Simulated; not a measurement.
# Sn_N in AlGaN2 (P3m1): charge-transition levels and formation energies

Charge states of Sn_N in AlGaN2 (P3m1), set against the band edges. Model: a cell of 32 host atoms with 1 N taken out and 1 Sn put in.

Method: place-levels on PBEsol runs: charge-transition levels and formation energies with image-charge correction and potential alignment at the atomic sites; PAW set soft_1.

## (1) The starting structure

The cell holds 32 atoms: 8 Al, 8 Ga, 15 N and 1 Sn. Cell: a = 6.293 Å, b = 6.293 Å, c = 10.193 Å, α = 90.0°, β = 90.0°, γ = 120.0°. It derives from AlGaN2 (space group P3m1). Nearest the centre at fractional (0.500, 0.500, 0.314): Sn28 at 0.00 Å, Al25 at 1.90 Å, Ga10 at 1.93 Å, Ga26 at 1.93 Å, Ga2 at 1.93 Å, N15 at 3.07 Å, N31 at 3.07 Å, N7 at 3.07 Å.

As a file:

```xyz
32
Lattice="6.2932 0.0000 0.0000 -3.1466 5.4501 0.0000 0.0000 0.0000 10.1928" Properties=species:S:1:pos:R:3 pbc="T T T"
Al    0.0000    0.0000    5.0940
Ga    1.5733    0.9083    2.5340
N     1.5733    0.9083    0.5735
N     0.0000    0.0000    3.1961
Al    0.0000    0.0000   10.1904
Ga    1.5733    0.9083    7.6304
N     1.5733    0.9083    5.6699
N     0.0000    0.0000    8.2925
Al   -1.5733    2.7250    5.0940
Ga    0.0000    3.6334    2.5340
N     0.0000    3.6334    0.5735
N    -1.5733    2.7250    3.1961
Al   -1.5733    2.7250   10.1904
Ga    0.0000    3.6334    7.6304
N     0.0000    3.6334    5.6699
N    -1.5733    2.7250    8.2925
Al    3.1466    0.0000    5.0940
Ga    4.7199    0.9083    2.5340
N     4.7199    0.9083    0.5735
N     3.1466    0.0000    3.1961
Al    3.1466    0.0000   10.1904
Ga    4.7199    0.9083    7.6304
N     4.7199    0.9083    5.6699
N     3.1466    0.0000    8.2925
Al    1.5733    2.7250    5.0940
Ga    3.1466    3.6334    2.5340
N     3.1466    3.6334    0.5735
Sn    1.5733    2.7250    3.1961
Al    1.5733    2.7250   10.1904
Ga    3.1466    3.6334    7.6304
N     3.1466    3.6334    5.6699
N     1.5733    2.7250    8.2925
```

The host's dielectric constants go in as inputs: (5.11, 5.11, 5.28) for the electrons alone, (9.10, 9.10, 10.27) with the ions, computed on the host (DFPT, PBEsol).

The cell's shortest repeat is 6.3 Å.

## (2) What was run first

A transition level is the Fermi level at which two charge states cost the same, so each charge needs its own total energy, at its own relaxed structure.

The atoms start from small random displacements, which break the site symmetry. Forces are taken on a 2×2×2 shifted mesh. The cell holds 1 electron more than the neutral one, with a uniform background that keeps it neutral on the whole.

The sampling was tested on the host first: at the k-points planned (1x1x1 shifted 0.25 0.25 0.25) its energy lies -0.112 eV an atom from the dense-mesh value, a large miss, so this sampling is coarse for the host.

One of the inputs; charge, spin and start change from state to state.

File qm1.relax/input.yaml:

```yaml
crystal:
  lattice:
    - [3.14660603, 0.0, 0.0]
    - [-1.57330301, 2.72504075, 0.0]
    - [0.0, 0.0, 5.09640769]
  atoms:
    - { symbol: Al, position: [0.0, 0.0, 0.99952637] }
    - { symbol: Ga, position: [0.66666667, 0.33333333, 0.49720556] }
    - { symbol: "N", position: [0.66666667, 0.33333333, 0.11253639] }
    - { symbol: "N", position: [0.0, 0.0, 0.62713169] }
  supercell: [2, 2, 2]
  defects: [{ substitution: { at: 27, symbol: Sn } }]
total_charge: -1
basis:
  ecutwfc: 420
  xc_grid: 2
hamiltonian:
  xc: pbesol
  pseudopotentials: { kind: paw, paw: { folder: soft_1 }, xc_functional: pbe }
kpoints:
  mp_grid: { grid: [2, 2, 2], shift: [0.5, 0.5, 0.5] }
scf:
  occupations: { method: fixed }
  max_iter: 100
output:
  forces: true
  charged_corrections: { epsilon: [5.11, 5.11, 5.28], static_epsilon: [9.1, 9.1, 10.27] }
relax:
  f_tol: 0.01
  max_steps: 80
  random_displacement: { seed: 7561 }
checkpoint:
  write: "../qm1.relax.run"
  compress: false
  write_wavefunctions: true
  write_every: 100000
```

Run with:

```bash
> dft run input.yaml --threads 4 --pin off --max-ram 15073MiB --backend cpu --events-out ev --progress --plain --runs-dir out
```

The run of this state that the levels use, under PBEsol:

File qm1.point/input.yaml:

```yaml
crystal:
  checkpoint: "../qm1.relax.run"
  host: checkpoint
total_charge: -1
basis:
  ecutwfc: 420
  xc_grid: 2
hamiltonian:
  xc: pbesol
  pseudopotentials: { kind: paw, paw: { folder: soft_1 }, xc_functional: pbe }
kpoints:
  mp_grid: { grid: [2, 2, 2], shift: [0.5, 0.5, 0.5] }
scf:
  occupations: { method: fixed }
  max_iter: 100
output:
  forces: true
  eigenvalues: true
  charged_corrections:
    epsilon: [5.11, 5.11, 5.28]
    static_epsilon: [9.1, 9.1, 10.27]
    defect_position: [0.5, 0.5, 0.313566]
  eigenstates: { localisation: true }
  populations: true
  band_densities: [{ bands: [v1, v1] }, { bands: [c1, c1] }]
  write_density: true
  write_potential: true
  volumetric_format: npy
checkpoint:
  read: "../qm1.relax.run"
  write: "../qm1.point.run"
  compress: false
  write_wavefunctions: false
  write_every: 100000
```

Relaxations under PBEsol at a 2×2×2 shifted mesh; times on 4 threads of Intel Xeon Platinum 8375C at 2.90GHz (Ice Lake), shared host:

```csv
charge,moment (μB),occupations,outcome,steps,largest displacement against the far atoms (Å),time
−1,0,fixed,converged,8,0.67,31 s
0,1,fixed,converged,9,0.78,68 s
−1,2,fixed,converged,8,0.52,59 s
```

Single points under PBEsol at a 2×2×2 shifted mesh; times on 4 threads of Intel Xeon Platinum 8375C at 2.90GHz (Ice Lake), shared host:

```csv
charge,moment (μB),occupations,outcome,time
−1,0,fixed,converged,4.3 s
0,1,fixed,converged,11 s
−1,2,fixed,converged,12 s
```

Distances (Å) from Sn28 to the nearest atoms after relaxation with PBEsol:

```csv
charge,moment (μB),1.,2.,3.,4.,5.,6.
−1,0,Ga 2.28,Ga 2.28,Ga 2.28,Al 2.31,N 3.05,N 3.06
−1,2,Ga 2.36,Ga 2.36,Ga 2.36,Al 2.38,N 3.14,N 3.14
0,1,Ga 2.33,Ga 2.33,Ga 2.33,Al 2.35,N 2.99,N 2.99
```

## (3) Levels against the band edges, PBEsol, a 2×2×2 shifted mesh

A charged cell interacts with its images and the background, and its potential has another zero than the host's. place-levels removes the first by a point-charge model, screened by the static dielectric constant since the ions have relaxed around the charge, and the second by comparing potentials at atoms far from the defect.

The host is a run of the defect-free crystal in the same cutoffs, grids and k-points, so that basis and sampling errors cancel in part in the differences. Its band edges come from a run of the primitive cell that searches the zone for them. The host is run in a cell of 16 atoms on a matching mesh. Chemical potentials are energies per atom of N (N2 molecule) and Sn (alpha-Sn (diamond)), run with the same functional and cutoff.

File levels.point.yaml:

```yaml
host:
  run: host.point.run
  levels_from: { run: edges.point.run }
states: [qm1.point.run, q0_M1.point.run, qm1_M2.point.run]
geometry_from:
  qm1.point.run: qm1.relax.run
  q0_M1.point.run: q0_M1.relax.run
  qm1_M2.point.run: qm1_M2.relax.run
  host.point.run: host.relax.run
chemical_potentials:
  "N":
    energy: -378.476431
    dataset: "<sha256 of the dataset>"
  Sn:
    energy: -5949.821898
    dataset: <sha256 of the dataset>
epsilon: [5.11, 5.11, 5.28]
static_epsilon: [9.1, 9.1, 10.27]
vertical:
  - { from: qm1.point.run, to: qm1.point_neutral.run }
  - { from: qm1_M2.point.run, to: qm1_M2.point_neutral.run }
```

Run with:

```bash
> dft place-levels levels.point.yaml -- --threads 4 --pin off --max-ram 15073MiB
```

Numbers of over 12 decimals in the logs are rounded to 6 here.

The program printed:

```text
[... repeated set-up lines and file paths are left out, and long positions are rounded to six places ...]
(0/-1) 2.818 eV above the valence edge (+2.891 eV without the band-filling correction), 0.000 eV under the conduction edge
formation energy of charge 0: +9.882 eV with the Fermi level at the valence edge
formation energy of charge -1: +12.700 eV with the Fermi level at the valence edge
vertical -1 to 0: no energy, since no alignment is typed
  the change from vertical[0].from (qm1.point.run) to vertical[0].to (qm1.point_neutral.run): by its potential at epsilon [5.11, 5.11, 5.28] it stands at 0.467 0.534 0.290, with an rms radius of about 1.9 Å (1.2 1.2 0.7 Å across the planes of the cell's [...]
vertical -1 to 0: no energy, since no alignment is typed
  the change from vertical[1].from (qm1_M2.point.run) to vertical[1].to (qm1_M2.point_neutral.run): by its potential at epsilon [5.11, 5.11, 5.28] it stands at 0.297 0.701 0.250, with an rms radius of about 2.7 Å (1.7 1.7 1.1 Å across the planes of the cell's [...]
  edges by pbesol of host.levels_from (edges.point.run), its mesh sampled to repeats of 30.58 Å (the valence edge +0.170 eV and the conduction edge -1.137 eV from those of the host's own run), gap 2.818 eV; the host is sampled to repeats of 12.59 Å
  the defect's cells are sampled to repeats of 12.59 Å, like sampling
  charge 0: +0.000 eV for its dipole among its images, +0.000 omitted
  charge -1: -45780.5508 eV with its correction of -0.559 eV, at epsilon [9.1, 9.1, 10.27], aligned at sites: +0.8393 eV, mean over 24 atomic sites at or beyond 3.15 Å from the host's site at [0.5001, 0.4999, 0.3136] by the defect at [0.5000, 0.5000, 0.3136], [...]
  charge -1: states[2] (qm1_M2.point.run) stands 0.448 eV higher, with a moment of 2.00 μB against 0.00
  of states[1] (q0_M1.point.run): its displacements don't fall off away from the defect: farther atoms stand 0.054 Å off the host's places. [...]
  of states[0] (qm1.point.run): it parts from the run at its places by a charge that spreads by about 1.2 Å along one vector (0.9 Å or more is wide), by its potential at epsilon [5.11, 5.11, 5.28], taken for that of held ions (one typed too small widens it), [...]
  of states[2] (qm1_M2.point.run): it parts from the run at its places by a charge that spreads by about 1.7 Å along one vector (0.9 Å or more is wide), by its potential at epsilon [5.11, 5.11, 5.28], taken for that of held ions (one typed too small widens [...]
  of vertical[0].from (qm1.point.run): its displacements don't fall off away from the defect: farther atoms stand 0.049 Å off the host's places. [...]
  of vertical[0].to (qm1.point_neutral.run): its displacements don't fall off away from the defect: farther atoms stand 0.049 Å off the host's places. [...]
  of vertical[1].from (qm1_M2.point.run): its moments differ from the host's by 1.6 Bohr magnetons in all (their sizes sum to 1.6), and by over 0.25 at 1 of the sites, 1 far from the defect: check that it is in the host's magnetic order and in its lowest [...]
  of vertical[1].to (qm1_M2.point_neutral.run): its displacements don't fall off away from the defect: farther atoms stand 0.065 Å off the host's places. [...]
```

Wall time 0.27 s (4 threads of Intel Xeon Platinum 8375C at 2.90GHz (Ice Lake), shared host).

Under PBEsol the gap is 2.82 eV, (0/−1) 2.82 (with band filling) eV.

Levels between the charges placed, in eV above the valence top:

```csv
,gap (eV),(0/−1)
PBEsol,2.82,2.82
```

Corrections by state:

```csv
charge,moment (μB),image terms and alignment (eV),band filling (eV),ε used,"over the lowest of its charge, as the program ranks them, band filling apart (eV)"
0,1.0,0.000,-,-,0.000
−1,0.0,-0.559,-0.073,"principal values (9.10, 9.10, 10.27)",0.000
−1,2.0,-0.517,-,"principal values (9.10, 9.10, 10.27)",0.448
```

The charged structures listed were also run neutral, and place-levels reads from each pair, by the potential or the spins, how wide the charge is by which they differ; that can be the carrier of either run.

```csv
charge,rms radius (Å),spread where it is widest against the cell (Å),wide from (Å),reading
−1,1.9,1.23,0.94,wide
```

The neutral runs of these pairs need not share the spin of the lowest neutral state, and very wide values only mean spread over the cell.

From the program's caveats on the states, each cut to its opening words:

- charge 0 (1 μB): its displacements don't fall off away from the defect: farther atoms stand 0.054 Å off the host's places
- charge 0 (1 μB), −1 (2 μB): flagged: stability check not made
- charge −1: it parts from the run at its places by a charge that spreads by about 1.2 Å along one vector (0.9 Å or more is wide), by its potential at epsilon [5.11, 5.11, [...]
- charge −1: a band-filling correction moves a carrier to the host's band edge, which changes its energy by -0.073 eV
- charge −1: the far atoms show a dipole or second moment of the defect's charge, for which the correction takes or leaves out 0.14 eV: further moments aren't read, and the [...]
- charge −1: its displacements don't fall off away from the defect: farther atoms stand 0.049 Å off the host's places
- charge −1 (2 μB): it parts from the run at its places by a charge that spreads by about 1.7 Å along one vector (0.9 Å or more is wide), by its potential at epsilon [5.11, 5.11, [...]
- charge −1 (2 μB): its moments differ from the host's by 1.6 Bohr magnetons in all (their sizes sum to 1.6), and by over 0.25 at 1 of the sites, 1 far from the defect: check that [...]
- charge −1 (2 μB): its displacements don't fall off away from the defect: farther atoms stand 0.065 Å off the host's places
- charge −1 (2 μB): its moments are held at its close (magnetization.spin_locking), by a field of 0.165 eV a Bohr magneton, and its energy and levels are of the state that this [...]

Formation energies (eV), elemental references (Δμ(N) = 0.00 eV, Δμ(Sn) = 0.00 eV):

```csv
charge,Fermi level at the valence top,at the conduction bottom
0,9.88,9.88
−1,12.70,9.88
```

## (4) Levels against the band edges, PBEsol, smearing width 0.2

File qm1.s0/input.yaml:

```yaml
crystal:
  checkpoint: "../qm1.relax.run"
  host: checkpoint
total_charge: -1
basis:
  ecutwfc: 420
  xc_grid: 2
hamiltonian:
  xc: pbesol
  pseudopotentials: { kind: paw, paw: { folder: soft_1 }, xc_functional: pbe }
kpoints:
  mp_grid: { grid: [2, 2, 2], shift: [0.5, 0.5, 0.5] }
scf:
  occupations: { method: fermi_dirac, width: 0.2 }
  max_iter: 100
output:
  forces: true
  eigenvalues: true
  charged_corrections:
    epsilon: [5.11, 5.11, 5.28]
    static_epsilon: [9.1, 9.1, 10.27]
    defect_position: [0.5, 0.5, 0.313566]
checkpoint:
  write: "../qm1.s0.run"
  compress: false
  write_wavefunctions: false
  write_every: 100000
```

The job ended after 7.9 s (4 threads; peak memory 1.3 GiB).

File levels.s0.yaml:

```yaml
host:
  run: host.s0.run
  levels_from: { run: edges.s0.run }
states: [qm1.s0.run, q0_M1.s0.run, qm1_M2.s0.run]
geometry_from:
  qm1.s0.run: qm1.relax.run
  q0_M1.s0.run: q0_M1.relax.run
  qm1_M2.s0.run: qm1_M2.relax.run
  host.s0.run: host.relax.run
```

Run with:

```bash
> dft place-levels levels.s0.yaml -- --threads 4 --pin off --max-ram 15073MiB
```

The program printed:

```text
Error: host.levels_from (edges.s0.run): the run gave no band edges, against which a level of a defect is told, its loop converged no empty level, or its smearing fills levels in part, or, by the occupations that it states, others than those under its Fermi [...]
```

It took 0.07 s on 4 threads.

The program refused the input before any cycle.

The program's message: “Error: host.levels_from (edges.s0.run): the run gave no band edges, against which a level of a defect is told, its loop converged no empty level, or its smearing fills levels in part, or, by the occup …”

## (5) Placing the levels, PBEsol, smearing width 0.2

qm1.s0/input.yaml is that of step 4.

The job ended after 7.9 s (4 threads; peak memory 1.3 GiB).

File levels.s0.own_edges.yaml:

```yaml
host:
  run: host.s0.run
states: [qm1.s0.run, q0_M1.s0.run, qm1_M2.s0.run]
geometry_from:
  qm1.s0.run: qm1.relax.run
  q0_M1.s0.run: q0_M1.relax.run
  qm1_M2.s0.run: qm1_M2.relax.run
  host.s0.run: host.relax.run
```

Run with:

```bash
> dft place-levels levels.s0.own_edges.yaml -- --threads 4 --pin off --max-ram 15073MiB
```

The program printed:

```text
[...]
edges by pbesol of host.levels_from (<dir>), its mesh sampled to repeats of 12.59 Å (the valence edge +0.165 eV and the conduction edge -1.140 eV from those of the host's own run), gap 2.819 eV; the host is sampled to repeats of 12.59 Å
[... the lines on each state left out ...]
```

Elapsed: 2.8 s, on 4 threads.

Under PBEsol the gap is 2.82 eV, (0/−1) 2.95 (outside the gap) (with band filling) eV.

## (6) Placing the levels, PBEsol, density cutoff ratio 6

qm1.s1/input.yaml, as its differences from qm1.s0/input.yaml of step 5:

```diff
@@ -7,2 +7,3 @@
   xc_grid: 2
+  ecutrho_ratio: 6
 hamiltonian:
@@ -13,3 +14,3 @@
 scf:
-  occupations: { method: fermi_dirac, width: 0.2 }
+  occupations: { method: fixed }
   max_iter: 100
@@ -23,3 +24,3 @@
 checkpoint:
-  write: "../qm1.s0.run"
+  write: "../qm1.s1.run"
   compress: false
```

The job ended after 8.4 s (4 threads; peak memory 1.4 GiB; 30 s of CPU time).

File levels.s1.yaml:

```yaml
host:
  run: host.s1.run
states: [qm1.s1.run, q0_M1.s1.run, qm1_M2.s1.run]
geometry_from:
  qm1.s1.run: qm1.relax.run
  q0_M1.s1.run: q0_M1.relax.run
  qm1_M2.s1.run: qm1_M2.relax.run
  host.s1.run: host.relax.run
```

Run with:

```bash
> dft place-levels levels.s1.yaml -- --threads 4 --pin off --max-ram 15073MiB
```

The program printed:

```text
[...]
edges by pbesol, gap 2.819 eV; the host is sampled to repeats of 12.59 Å
[... the lines on each state left out ...]
```

The job ended after 0.15 s (4 threads).

Under PBEsol the gap is 2.82 eV, (0/−1) 2.82 (with band filling) eV; the stage before (PBEsol) gave a gap of 2.82 eV and levels within 0.13 eV of these.

## (7) Levels against the band edges, PBEsol, SCF threshold 0.0001

qm1.s2/input.yaml, as its differences from qm1.s1/input.yaml of step 6:

```diff
@@ -7,3 +7,2 @@
   xc_grid: 2
-  ecutrho_ratio: 6
 hamiltonian:
@@ -16,2 +15,3 @@
   max_iter: 100
+  convergence: { dr2_threshold: 0.0001 }
 output:
@@ -24,3 +24,3 @@
 checkpoint:
-  write: "../qm1.s1.run"
+  write: "../qm1.s2.run"
   compress: false
```

Run time: 7.4 s. Hardware: 4 threads; peak memory 1.2 GiB.

File levels.s2.yaml:

```yaml
host:
  run: host.s2.run
  levels_from: { run: edges.s2.run }
states: [qm1.s2.run, q0_M1.s2.run, qm1_M2.s2.run]
geometry_from:
  qm1.s2.run: qm1.relax.run
  q0_M1.s2.run: q0_M1.relax.run
  qm1_M2.s2.run: qm1_M2.relax.run
  host.s2.run: host.relax.run
```

Run with:

```bash
> dft place-levels levels.s2.yaml -- --threads 4 --pin off --max-ram 15073MiB
```

The program printed:

```text
[...]
edges by pbesol of host.levels_from (edges.s2.run), its mesh sampled to repeats of 30.58 Å (the valence edge +0.168 eV and the conduction edge -1.138 eV from those of the host's own run), gap 2.819 eV; the host is sampled to repeats of 12.59 Å
[... the lines on each state left out ...]
```

The job ended after 0.19 s (4 threads).

Under PBEsol the gap is 2.82 eV, (0/−1) 2.82 (with band filling) eV; the stage before (PBEsol) gave a gap of 2.82 eV and levels within 0.00 eV of these.

(Continued in part 2 of 2.)

[Logs are printed without paths, hosts, clocks, repeated set-up lines and the standing remarks that a program may print on its own settings, such as how far it seeks lower states.]

[Hosts, paths, dates, database ids (printed as entryN), source tags and the programs' standing remarks are cut or masked in the printed files.]

[Where a table of states has a column of steps, it counts the stored structures, which are thinned; the runs took as many ionic steps or more.]

[A defect's name tells the site on which it was built; relaxed atoms can leave that site.]

[For some hosts the program warned that the k-mesh of the response run may be too coarse for force constants and the static dielectric constant; such warnings are not shown here.]
